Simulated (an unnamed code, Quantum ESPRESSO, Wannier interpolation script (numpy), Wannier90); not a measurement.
# ZrTi: spin Hall conductivity from Wannier functions, part 3 of 3

Wanted: a Wannier model of ZrTi with spin–orbit coupling and its spin Hall conductivity.

Quantum ESPRESSO and Wannier90; PBE, plane waves, spinors with spin–orbit coupling; Wannier interpolation.

So far. Step 8 (Berry-phase sums): The model follows the run's bands within 1.5 eV of the Fermi energy to 17 meV r.m.s. and 105 meV at worst, inside the 50 and 400 meV that were set as limits. Step 8 (Berry-phase sums): On the meshes from coarse to fine the spin Hall component z:xy at 300 K reads -197, -201 and -200 (hbar/e) S/cm. The last step changes it by under 1 %, so at the Fermi energy the sum has settled for this model.

### Step 9. Spin Hall conductivity by postw90

Level of this step: PBE plane-wave DFT on spinors with spin-orbit coupling, PseudoDojo norm-conserving fully relativistic potentials; Wannier interpolation, rigid bands, intrinsic parts (Wannier90).

postw90 gives one component by its own formula, as a check of size and sign.

File w.win:

```
(the same file with)
berry = true
berry_task = shc
shc_method = qiao
berry_kmesh = 20 20 12
shc_alpha = 2
shc_beta = 3
shc_gamma = 1
kubo_adpt_smr = false
kubo_smr_fixed_en_width = 0.05
fermi_energy_min = 12.6156
fermi_energy_max = 14.6156
fermi_energy_step = 0.1
```

Started as:

```bash
> OMP_NUM_THREADS=1 mpirun -n 4 postw90.x w > shc.out
```

The log of the run:

```text
[excerpt: banners, tables of k-points and intermediate centres left out]
                                    SYSTEM
                                    ------
                              Lattice Vectors (Ang)
                    a_1     3.108994   0.000000   0.000000
                    a_2    -1.554497   2.692468   0.000000
                    a_3     0.000000   0.000000   4.920467
                   Unit Cell Volume:      41.18858  (Ang^3)
                        Reciprocal-Space Vectors (Ang^-1)
                    b_1     2.020970   1.166808  -0.000000
                    b_2     0.000000   2.333616   0.000000
                    b_3     0.000000  -0.000000   1.276949
 *----------------------------------------------------------------------------*
 |   Site       Fractional Coordinate          Cartesian Coordinate (Ang)     |
 +----------------------------------------------------------------------------+
 | zr   1   0.00000   0.00000   0.00000   |    0.00000   0.00000   0.00000    |
 | ti   1   0.33333   0.66667   0.50000   |   -0.00000   1.79498   2.46023    |
 *----------------------------------------------------------------------------*
 *-------------------------------- POSTW90 -----------------------------------*
 |  Number of Wannier Functions               :                36             |
 |  Number of electrons per state             :                 1             |
 |  Scissor shift applied to conduction bands :             0.000             |
 |  Number of valence bands                   :       not defined             |
 |  Fermi energy     :      21 steps from   12.616 to   14.616 eV             |
 |  Output verbosity (1=low, 5=high)          :                 1             |
 |  Timing Level (1=low, 5=high)              :                 1             |
[... cut ...]
 +----------------------------------------------------------------------------+
 | Completeness relation is fully satisfied [Eq. (B1), PRB 56, 12847 (1997)]  |
 +----------------------------------------------------------------------------+
 |                  b_k Vectors (Ang^-1) and Weights (Ang^2)                  |
 |                  ----------------------------------------                  |
 |            No.         b_k(x)      b_k(y)      b_k(z)        w_b           |
 |            ---        --------------------------------     --------        |
 +----------------------------------------------------------------------------+
 |                           b_k Directions (Ang^-1)                          |
 |                           -----------------------                          |
 |            No.           x           y           z                         |
 |            ---        --------------------------------                     |
 +----------------------------------------------------------------------------+
 Reading restart information from file w.chk :
 written on   at 01:17:55 ... done
 Reading overlaps from w.mmn in get_AA_R
 Reading spin matrices from w.spn in get_SS_R : Created
 Reading spin matrices from w.spn in get_SHC_R : Created
 Reading overlaps from w.mmn in get_SHC_R
 Properties calculated in module  b e r r y
   * Spin Hall Conductivity
     Qiao's SHC (Phys.Rev.B 98.214402)
     Fermi energy scan
 Calculation started
   k-points       wall      diff
 Interpolation grid: 20 20 12
 Using fixed smearing
       fixed smearing width    0.050 eV
 Output data files related to Spin Hall conductivity:
   * w-shc-fermiscan.dat
 All done: postw90 exiting
```

T = 0 K, mesh [20, 20, 12]. The spin Hall conductivity, x:yz by shift of the Fermi energy, zero at the Fermi energy typed for the model:

```tsv
shift of the Fermi energy (eV)	spin Hall conductivity, x:yz ((hbar/e) S/cm)
-1.000	82.9
-0.900	33.1
-0.800	75.9
-0.700	32.2
-0.600	14.1
-0.500	57.9
-0.400	43.2
-0.300	13.4
-0.200	5.4
-0.100	-8.5
0.000	47.8
0.100	-53.8
0.200	-258
0.300	-230
0.400	-190
0.500	-658
0.600	-331
0.700	-562
0.800	-943
0.900	-148
1.000	-48.3
```

The scan is centred on the Fermi energy typed for the model. At zero temperature and on this coarse mesh it is a rough check: at zero shift it gives 47.8, and the dense sum at 300 K gave -30.2 for this component, at a Fermi energy moved by -21 meV. The two also damp close pairs of states differently (0.05 and 0.02 eV), which matters where spin–orbit splittings are that small.

### Step 10. A check by hand

The volume an atom is 20.59 Å³, and its cube root, d = 2.74 Å, serves as a length scale. One conductance quantum over that length gives (e²/h)/d = 3.874×10⁻⁵ S / 2.74×10⁻⁸ cm = 1414 S/cm. The computed -200 (ħ/e) × S/cm is -0.14 of that. For a sample with a resistivity of 50 μΩ cm (σ = 2×10⁴ S/cm, a value assumed for the example) the spin Hall angle, θ = (2e/ħ) σ_s/σ, would be 2 × -200/20000 = -2 %; authors who leave out the factor 2 quote half of that.

### Step 11. Results

| Quantity | Value |
| --- | --- |
| spin Hall conductivity z:xy (spin:current,field) at 300 K | -200 (hbar/e) S/cm |
| Wannier functions | 36, miss along the path 17 meV r.m.s. near the Fermi energy |

In words: The spin Hall conductivity z:xy is -200 (hbar/e) S/cm. Within ±1.0 eV this spin Hall component is largest in size, about -568, with the Fermi energy shifted by 0.65 eV; away from zero shift the mesh wasn't checked. Along the transition series the intrinsic spin Hall conductivity tends to be negative up to about seven s and d electrons an atom and positive beyond, following the sign of L·S. This crystal has 4, and its sign follows the trend. The curvature on the map reaches about 9.6 Å². Only the intrinsic part is computed; wherever there are carriers, scattering adds side-jump and skew parts of either sign. The cell comes from a database of computed structures and need not be a phase that has been made.

[Logs and program files are shortened in this print: banners, set-up blocks, solver, clock and traceback lines can be left out without a mark of their own.]

[Logs are printed without paths, hosts, clocks, repeated set-up lines and the standing remarks that a program may print on its own settings, such as how far it seeks lower states.]

[Hosts, paths, dates, database ids (printed as entryN), source tags and the programs' standing remarks are cut or masked in the printed files.]

[Where a cell is said to come from a database of computed structures, the database is the Materials Project.]

[Lattice constants of own cells that a recipe calls measured were typed without a cited source.]

[This study's Quantum ESPRESSO runs used version 7.5.]
